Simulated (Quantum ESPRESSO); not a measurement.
# MoP (P-6m2): the P K absorption edge, part 4 of 4

What does one-electron theory with a core hole give for the P K edge of MoP (P-6m2)?

Quantum ESPRESSO 7.5; X-ray absorption near-edge structure, plane-wave PAW PBE, one-electron final states by a Lanczos continued fraction.

So far. Step 8 (Spectrum with XCH, P atom 2): Main maxima below 24 eV (height): 1.5 eV (1.62), 2.8 eV (1.74), 9.1 eV (1.15), 10.8 eV (1.15), 18.3 eV (1.22) and 19.5 eV (1.32).  Step 8 (Spectrum with XCH, P atom 2): The total-energy difference is 2156.24 eV. One term is added: -15.96 eV, since the hole is spin-paired here and a spin-polarised one costs that much less in the free atom (computed apart). The photon energy is then 2140.28 eV. The functional leaves an error of a few eV in such absolute values.

### 11. Supercell with FCH, P atom 2

Level of this step: plane-wave PAW DFT, PBE, scalar-relativistic, self-consistent field (Quantum ESPRESSO).

The holes are 5.6 Å apart. The excited electron is left out and a uniform background balances the charge.

Changed against the first core-hole run: core hole to FCH.

scf.in

```
&control
   calculation='scf', prefix='x', pseudo_dir='../pp', outdir='tmp', tprnfor=.true.
/
&system
   ibrav=0, nat=12, ntyp=3, nbnd=70
   ecutwfc=49, ecutrho=340
   occupations='smearing', smearing='mv', degauss=0.015
   tot_charge=1
/
&electrons
   conv_thr=1.2e-07, electron_maxstep=120
   mixing_beta=0.5
/
ATOMIC_SPECIES
Mo 1.0 Mo.pbe-spn-kjpaw.UPF
P0 1.0 P.pbe-nl-kjpaw-1sch.UPF
P 1.0 P.pbe-nl-kjpaw.UPF
CELL_PARAMETERS angstrom
  -4.83450000 2.79119988 0.00000000
  -4.83450000 -2.79119988 0.00000000
  0.00000000 0.00000000 6.38200000
ATOMIC_POSITIONS crystal
Mo   0.00000000 0.00000000 0.00000000
Mo   0.33333333 0.33333333 0.00000000
Mo   0.00000000 0.00000000 0.50000000
Mo   0.66666667 0.66666667 0.00000000
Mo   0.33333333 0.33333333 0.50000000
Mo   0.66666667 0.66666667 0.50000000
P0   0.33333333 0.66666667 0.25000000
P    0.66666667 0.00000000 0.25000000
P    0.33333333 0.66666667 0.75000000
P    0.00000000 0.33333333 0.25000000
P    0.66666667 0.00000000 0.75000000
P    0.00000000 0.33333333 0.75000000
K_POINTS automatic
5 5 4 0 0 0
```

Run with:

```sh
$ OMP_NUM_THREADS=1 mpirun --oversubscribe --bind-to none -np 4 pw.x -nk 4 -in scf.in > scf.out
```

The log of the run:

```text
     [... banner and references ...]
[banner, memory and clock lines left out]
using ibrav=0 with symmetry is DISCOURAGED, use correct ibrav instead

     G-vector sticks info

     bravais-lattice index     =            0
     lattice parameter (alat)  =      10.5492  a.u.
     unit-cell volume          =    1162.3205 (a.u.)^3
     number of atoms/cell      =           12
     number of atomic types    =            3
     number of electrons       =       114.00
     number of Kohn-Sham states=           70
     kinetic-energy cutoff     =      49.0000  Ry
     charge density cutoff     =     340.0000  Ry
     scf convergence threshold =      1.2E-07
     mixing beta               =       0.5000
     number of iterations used =            8  plain     mixing
     Exchange-correlation= SLA  PW   PBX  PBC
                           (   1   4   3   4   0   0   0)

     celldm(1)=  10.549207  celldm(2)=   0.000000  celldm(3)=   0.000000
     celldm(4)=   0.000000  celldm(5)=   0.000000  celldm(6)=   0.000000

     crystal axes: (cart. coord. in units of alat)
               a(1) = (  -0.866025   0.500000   0.000000 )
               a(2) = (  -0.866025  -0.500000   0.000000 )
               a(3) = (   0.000000   0.000000   1.143236 )

     reciprocal axes: (cart. coord. in units 2 pi/alat)
               b(1) = ( -0.577350  1.000000  0.000000 )
               b(2) = ( -0.577350 -1.000000  0.000000 )
               b(3) = (  0.000000  0.000000  0.874710 )

     PseudoPot. #1 for Mo:     Pseudo is Projector augmented-wave + core cor, Zval = 14.0

     ../pp/P.pbe-nl-kjpaw-1sch.UPF
     Pseudo is Projector augmented-wave + core cor, Zval =  6.0
[...]
Davidson diagonalization with overlap
     ethr =  6.36E-10,  avg # of iterations =  3.2

     End of self-consistent calculation

          k = 0.0000 0.0000 0.0000 (  6717 PWs)   bands (ev):

   -43.9008 -43.8806 -43.8646 -43.8646 -43.8455 -43.8455 -18.3388 -18.2511
   -18.2511 -18.1060 -18.0824 -18.0793 -18.0542 -18.0542 -18.0354 -18.0305
   -18.0305 -18.0256 -17.9838 -17.9838 -17.8384 -17.8384 -17.8117 -17.8117
[...]
15.7242  15.7242  15.8930  15.8930  16.1240  16.1240  16.3863  17.2010
    17.2010  17.6540  17.6540  18.0025  18.0146  18.0146  18.2256  18.6621
    18.9237  18.9237  19.9998  19.9998  20.2792  20.6939

     [... bands of 14 further k-points ...]

     the Fermi energy is    17.3584 ev

!    total energy              =   -2516.50657309 Ry
     total all-electron energy =    -52536.828377 Ry
     estimated scf accuracy    <       0.00000004 Ry
     smearing contrib. (-TS)   =       0.00033316 Ry
     internal energy E=F+TS    =   -2516.50690625 Ry

     The total energy is F=E-TS. E is the sum of the following terms:
     one-electron contribution =    -145.73379417 Ry
     hartree contribution      =     148.10915725 Ry
     xc contribution           =    -144.05859371 Ry
     ewald contribution        =    -767.17209751 Ry
     one-center paw contrib.   =   -1607.65157812 Ry

     convergence has been achieved in  10 iterations

     Forces acting on atoms (cartesian axes, Ry/au):

     atom    1 type  1   force =     0.00000000    0.00277574    0.00255091
     atom    2 type  1   force =    -0.00240386   -0.00138787    0.00255091
     atom    3 type  1   force =    -0.00000000    0.00277574   -0.00255091
[...]
atom   11 type  3   force =     0.00000000    0.00000000    0.00000000
     atom   12 type  3   force =     0.00000000    0.00000000    0.00000000

     Total force =     0.009234     Total SCF correction =     0.000849

     XML data file, charge density, pseudopotentials, collected wavefunctions
```

Run time: 43 s. Hardware: 4 MPI ranks of Intel Xeon Platinum 8488C (Sapphire Rapids), shared host; peak memory 0.29 GiB; 2.9 min of CPU time.

Energy with the hole: -714799.965 eV, cores included.

### 12. Spectrum with FCH, P atom 2

Changed against the first core-hole run: core hole to FCH.

xspectra.in

```
&input_xspectra
   calculation='xanes_dipole', edge='K'
   prefix='x', outdir='tmp', xiabs=2, xe0=17.3584
   xonly_plot=.false., x_save_file='xanes.sav'
   xniter=3000, xcheck_conv=20, xerror=0.005
   xcoordcrys=.false., xepsilon(1)=1, xepsilon(2)=0, xepsilon(3)=0
/
&plot
   xnepoint=413, xemin=-10, xemax=45, terminator=.true., cut_occ_states=.true.
   xgamma=0.4
/
&pseudos
   filecore='../P.wfc'
/
&cut_occ
   cut_desmooth=0.1, cut_stepl=0.05, cut_stepu=0.05, cut_ierror=1e-5
/
6 6 5 0 0 0
```

Run with:

```sh
$ OMP_NUM_THREADS=1 mpirun --oversubscribe --bind-to none -np 4 xspectra.x -nk 4 -in xspectra.in > xspectra.out
```

The log of the run:

```text
     [... banner and references ...]
Reading input_file

     calculation: xanes_dipole

     xepsilon  [cartesian coordinates]:   1.000000   0.000000   0.000000

     xonly_plot: FALSE
        => complete calculation: Lanczos + spectrum plot

     filecore (core-wavefunction file): ../P.wfc

     main plot parameters:
        cut_occ_states: TRUE
        gamma_mode:  constant
        -> using xgamma [eV]:  0.40
        xemin [eV]: -10.00
        xemax [eV]:  45.00
        xnepoint:  413
        xe0 [eV]:  17.358400 (energy zero read in input file)

[...]
Results of STEP 1 successfully written in x_save_file
     x_save_file name:
     ->  xanes.sav
     x_save_file version:  2

     ... End STEP 1 ...

     ... Begin STEP 2 ...

     The spectrum is calculated using the following parameters:
        xe0 [eV]:   17.3584
        the occupied states are elimintate from the spectrum
        xemin [eV]: -10.00
        xemax [eV]:  45.00
        xnepoint:  413
        constant broadening parameter [eV]:    0.400
        Core level energy [eV]:  -2146.
         (from electron binding energy of neutral atoms in X-ray data booklet)

     Cross-section successfully written in xanes.dat

     ... End STEP 2 ...

                                END JOB XSpectra
```

Run time: 4.5 min. Hardware: 4 MPI ranks; peak memory 0.21 GiB.

| E (eV) | first run | this run |
| --- | --- | --- |
| -2.0 | 0.07 | 0.07 |
| -1.0 | 0.14 | 0.13 |
| 0.0 | 0.50 | 0.46 |
| 1.0 | 1.38 | 1.22 |
| 2.0 | 1.46 | 1.55 |
| 3.0 | 1.72 | 1.77 |
| 4.0 | 1.32 | 1.44 |
| 5.0 | 0.87 | 0.98 |
| 6.0 | 0.62 | 0.64 |
| 7.0 | 0.76 | 0.71 |
| 8.0 | 0.90 | 0.84 |
| 9.0 | 1.13 | 1.06 |
| 10.0 | 0.99 | 1.01 |
| 11.0 | 1.14 | 1.14 |
| 12.0 | 0.93 | 1.02 |
| 13.0 | 0.84 | 0.88 |
| 14.0 | 0.73 | 0.73 |
| 15.0 | 0.49 | 0.54 |
| 16.0 | 0.57 | 0.58 |
| 17.0 | 0.85 | 0.72 |
| 18.0 | 1.18 | 1.13 |
| 19.0 | 1.18 | 1.17 |
| 20.0 | 1.12 | 1.29 |
| 21.0 | 0.97 | 0.95 |
| 22.0 | 0.81 | 0.88 |
| 23.0 | 0.73 | 0.75 |
| 24.0 | 0.85 | 0.83 |
| 25.0 | 0.84 | 0.85 |
| 26.0 | 0.76 | 0.81 |
| 27.0 | 0.83 | 0.81 |
| 28.0 | 1.05 | 1.03 |
| 29.0 | 0.91 | 0.97 |
| 30.0 | 0.79 | 0.77 |
| 31.0 | 0.91 | 0.93 |
| 32.0 | 0.68 | 0.73 |

The scaled spectrum changes by 7 % r.m.s. The highest intensity below 16 eV goes from 2.8 eV (1.74) to 3.1 eV (1.79).

The photon energy of the zero moves by -0.12 eV.

### 13. Reference energy of the cell

The cell and mesh change for the next run, so it gets a reference energy of its own.

scf.in

```
&control
   calculation='scf', prefix='x', pseudo_dir='../pp', outdir='tmp', tprnfor=.true.
/
&system
   ibrav=0, nat=2, ntyp=2, nbnd=14
   ecutwfc=49, ecutrho=340
   occupations='smearing', smearing='mv', degauss=0.015
/
&electrons
   conv_thr=2.0e-08, electron_maxstep=120
   mixing_beta=0.5
/
ATOMIC_SPECIES
Mo 1.0 Mo.pbe-spn-kjpaw.UPF
P 1.0 P.pbe-nl-kjpaw.UPF
CELL_PARAMETERS angstrom
  0.00000000 0.00000000 3.19100000
  3.22300000 0.00000000 0.00000000
  -1.61150000 2.79119988 0.00000000
ATOMIC_POSITIONS crystal
Mo   0.00000000 0.00000000 0.00000000
P    0.50000000 0.33333333 0.66666667
K_POINTS automatic
8 9 9 0 0 0
```

Run with:

```sh
$ OMP_NUM_THREADS=1 mpirun --oversubscribe --bind-to none -np 4 pw.x -nk 4 -in scf.in > scf.out
```

The log of the run:

```text
     [... banner and references ...]
[banner, memory and clock lines left out]
using ibrav=0 with symmetry is DISCOURAGED, use correct ibrav instead

     G-vector sticks info

     bravais-lattice index     =            0
     lattice parameter (alat)  =       6.0301  a.u.
     unit-cell volume          =     193.7201 (a.u.)^3
     number of atoms/cell      =            2
     number of atomic types    =            2
[...]
ewald contribution        =    -126.41765152 Ry
     one-center paw contrib.   =    -269.38254336 Ry

     convergence has been achieved in   7 iterations

     Forces acting on atoms (cartesian axes, Ry/au):

     atom    1 type  1   force =    -0.00000000   -0.00000000    0.00000000
     atom    2 type  2   force =     0.00000000    0.00000000    0.00000000

     Total force =     0.000000     Total SCF correction =     0.000000

     XML data file, charge density, pseudopotentials, collected wavefunctions
[key lines of the parts left out:]
!    total energy              =    -419.54600013 Ry
the Fermi energy is    17.4109 ev
```

Run time: 5.1 s. Hardware: 4 MPI ranks; peak memory 0.08 GiB.

### 14. Cell with XCH, P atom 2

A smaller cell brings the holes closer; here they are 3.2 Å apart.

Changed against the first core-hole run: supercell atoms from 12 to 2.

Changes to scf.in since step 13:

```diff
@@ -14,3 +14,3 @@
 Mo 1.0 Mo.pbe-spn-kjpaw.UPF
-P 1.0 P.pbe-nl-kjpaw.UPF
+P0 1.0 P.pbe-nl-kjpaw-1sch.UPF
 CELL_PARAMETERS angstrom
@@ -21,3 +21,3 @@
 Mo   0.00000000 0.00000000 0.00000000
-P    0.50000000 0.33333333 0.66666667
+P0   0.50000000 0.33333333 0.66666667
 K_POINTS automatic
```

The log of the run:

```text
     [... banner and references ...]
[banner, memory and clock lines left out]
using ibrav=0 with symmetry is DISCOURAGED, use correct ibrav instead

     G-vector sticks info

     bravais-lattice index     =            0
     lattice parameter (alat)  =       6.0301  a.u.
     unit-cell volume          =     193.7201 (a.u.)^3
     number of atoms/cell      =            2
     number of atomic types    =            2
[...]
ewald contribution        =    -135.30948678 Ry
     one-center paw contrib.   =    -260.79787187 Ry

     convergence has been achieved in   7 iterations

     Forces acting on atoms (cartesian axes, Ry/au):

     atom    1 type  1   force =     0.00000000    0.00000000    0.00000000
     atom    2 type  2   force =     0.00000000    0.00000000    0.00000000

     Total force =     0.000000     Total SCF correction =     0.000000

     XML data file, charge density, pseudopotentials, collected wavefunctions
[key lines of the parts left out:]
!    total energy              =    -417.47888897 Ry
the Fermi energy is    18.4529 ev
```

Wall time 4.6 s (4 MPI ranks); peak memory 0.08 GiB; 18 s of CPU time.

### 15. Spectrum with XCH, P atom 2

Changed against the first core-hole run: supercell atoms from 12 to 2.

Changes to xspectra.in since step 12:

```diff
@@ -2,3 +2,3 @@
    calculation='xanes_dipole', edge='K'
-   prefix='x', outdir='tmp', xiabs=2, xe0=17.3584
+   prefix='x', outdir='tmp', xiabs=2, xe0=18.4529
    xonly_plot=.false., x_save_file='xanes.sav'
@@ -17,2 +17,2 @@
 /
-6 6 5 0 0 0
+9 11 11 0 0 0
```

Run with:

```sh
$ OMP_NUM_THREADS=1 mpirun --oversubscribe --bind-to none -np 4 xspectra.x -nk 4 -in xspectra.in > xspectra.out
```

The log of the run:

```text
     [... banner and references ...]
Reading input_file

     calculation: xanes_dipole

     xepsilon  [cartesian coordinates]:   1.000000   0.000000   0.000000

     xonly_plot: FALSE
        => complete calculation: Lanczos + spectrum plot

     filecore (core-wavefunction file): ../P.wfc

     main plot parameters:
        cut_occ_states: TRUE
        gamma_mode:  constant
        -> using xgamma [eV]:  0.40
        xemin [eV]: -10.00
        xemax [eV]:  45.00
        xnepoint:  413
        xe0 [eV]:  18.452900 (energy zero read in input file)

[...]
Results of STEP 1 successfully written in x_save_file
     x_save_file name:
     ->  xanes.sav
     x_save_file version:  2

     ... End STEP 1 ...

     ... Begin STEP 2 ...

     The spectrum is calculated using the following parameters:
        xe0 [eV]:   18.4529
        the occupied states are elimintate from the spectrum
        xemin [eV]: -10.00
        xemax [eV]:  45.00
        xnepoint:  413
        constant broadening parameter [eV]:    0.400
        Core level energy [eV]:  -2146.
         (from electron binding energy of neutral atoms in X-ray data booklet)

     Cross-section successfully written in xanes.dat

     ... End STEP 2 ...

                                END JOB XSpectra
```

Run time: 57 s. Hardware: 4 MPI ranks; peak memory 0.12 GiB; 3.8 min of CPU time.

These settings depart from the first run's and aren't meant as converged.

The scaled spectrum changes by 25 % r.m.s. The highest intensity below 16 eV goes from 2.8 eV (1.74) to 1.7 eV (1.69).

| E (eV) | first run | this run |
| --- | --- | --- |
| -2.0 | 0.07 | 0.08 |
| -0.5 | 0.23 | 0.31 |
| 1.0 | 1.38 | 1.36 |
| 2.5 | 1.62 | 1.60 |
| 4.0 | 1.32 | 0.82 |
| 5.5 | 0.73 | 0.77 |
| 7.0 | 0.76 | 1.03 |
| 8.5 | 0.99 | 0.84 |
| 10.0 | 0.99 | 1.27 |
| 11.5 | 1.06 | 1.09 |
| 13.0 | 0.84 | 0.67 |
| 14.5 | 0.62 | 0.56 |
| 16.0 | 0.57 | 1.00 |
| 17.5 | 1.09 | 0.92 |
| 19.0 | 1.18 | 0.92 |
| 20.5 | 0.94 | 0.91 |
| 22.0 | 0.81 | 0.66 |
| 23.5 | 0.77 | 0.98 |
| 25.0 | 0.84 | 0.77 |
| 26.5 | 0.78 | 0.86 |
| 28.0 | 1.05 | 0.88 |
| 29.5 | 0.79 | 0.81 |
| 31.0 | 0.91 | 0.63 |

### 16. What the core hole does

Both curves are counted from their own zero, so only the shift of weight within the empty states shows.

| E (eV) | no hole | XCH |
| --- | --- | --- |
| -2.0 | 0.06 | 0.07 |
| -1.0 | 0.09 | 0.14 |
| 0.0 | 0.29 | 0.50 |
| 1.0 | 0.69 | 1.38 |
| 2.0 | 1.15 | 1.46 |
| 3.0 | 1.37 | 1.72 |
| 4.0 | 1.70 | 1.32 |
| 5.0 | 1.48 | 0.87 |
| 6.0 | 0.94 | 0.62 |
| 7.0 | 0.70 | 0.76 |
| 8.0 | 0.77 | 0.90 |
| 9.0 | 1.00 | 1.13 |
| 10.0 | 1.05 | 0.99 |
| 11.0 | 1.20 | 1.14 |
| 12.0 | 1.22 | 0.93 |
| 13.0 | 1.09 | 0.84 |
| 14.0 | 0.90 | 0.73 |
| 15.0 | 0.69 | 0.49 |
| 16.0 | 0.54 | 0.57 |
| 17.0 | 0.59 | 0.85 |
| 18.0 | 0.92 | 1.18 |
| 19.0 | 1.24 | 1.18 |
| 20.0 | 1.18 | 1.12 |
| 21.0 | 1.24 | 0.97 |
| 22.0 | 0.99 | 0.81 |
| 23.0 | 0.99 | 0.73 |
| 24.0 | 0.79 | 0.85 |
| 25.0 | 0.99 | 0.84 |
| 26.0 | 0.84 | 0.76 |
| 27.0 | 0.77 | 0.83 |
| 28.0 | 0.99 | 1.05 |
| 29.0 | 1.08 | 0.91 |
| 30.0 | 0.95 | 0.79 |
| 31.0 | 0.97 | 0.91 |
| 32.0 | 1.02 | 0.68 |

With each curve scaled to its own mean, the area from −2 to 6 eV with the hole is 7.8 against 7.3, and the centre of weight from −1 to 20 eV moves by -0.3 eV (first and strongest maxima below 20 eV: 1.9 eV (1.17), 4.3 eV (1.76), 11.2 eV (1.26) and 19.4 eV (1.32) without the hole, 1.5 eV (1.62), 2.8 eV (1.74) and 19.5 eV (1.32) with it); the shape changes all the same, by 27 % r.m.s.

### 17. Summary of results

```
absorber and edge                               : P K, atom 2 of the ground-state input (counted from 1)
surroundings                                    : 6 Mo at 2.45 Å (trigonal prismatic, site symmetry -6m2)
highest intensity below 16 eV                   : 2.8 eV above the zero, height 1.74
photon energy of the zero, with the added terms : 2140.3 eV (raw 2156.2 eV; uncertain by a few eV)
```

**Reading.** The P K edge of atom 2, with 6 Mo at 2.45 Å (trigonal prismatic, site symmetry -6m2), has its highest intensity of the first 16 eV at 2.8 eV above the zero, near 2143 eV in photon energy (uncertain by a few eV), 1.7 times the mean level of the first 20 eV (Lorentzian half width 0.4 eV). With each curve scaled to its own mean, the area from −2 to 6 eV with the hole is 7.8 against 7.3, and the centre of weight from −1 to 20 eV moves by -0.3 eV (first and strongest maxima below 20 eV: 1.9 eV (1.17), 4.3 eV (1.76), 11.2 eV (1.26) and 19.4 eV (1.32) without the hole, 1.5 eV (1.62), 2.8 eV (1.74) and 19.5 eV (1.32) with it); the shape changes all the same, by 27 % r.m.s. Changing the core hole to FCH alters the shape by 7 % r.m.s., so the result is insensitive to this choice. A cell with holes 3.2 Å apart changes the curve by 25 % r.m.s. (18 % after the best shift). At the P K edge of atom 2 polarisation matters most near 2.3 eV, where the curves differ by 0.8 on this scale. The holes are only 5.6 Å apart, so the shape is probably not converged with cell size; no larger cell was run here. Lifetime broadening is put in by hand, and intensities beyond about 20 eV depend on it and on the partial waves; weight that the partial waves miss at high energy is lost. The structure is a published determination, not relaxed.

[Banner, clock and machine lines of the logs are left out without a mark of their own.]

[Logs are printed without paths, hosts, clocks, repeated set-up lines and the standing remarks that a program may print on its own settings, such as how far it seeks lower states.]

[Hosts, paths, dates, database ids (printed as entryN), source tags and the programs' standing remarks are cut or masked in the printed files.]

[Lists of maxima count a maximum above −3 eV only where it reaches 4 % of the highest in the window and stands out from its surroundings by 2 % of it (1.5 % where it reaches 55 %); shoulders and weaker maxima are passed over, and of the rest the first, up to two pre-edge ones and the few strongest are named.]
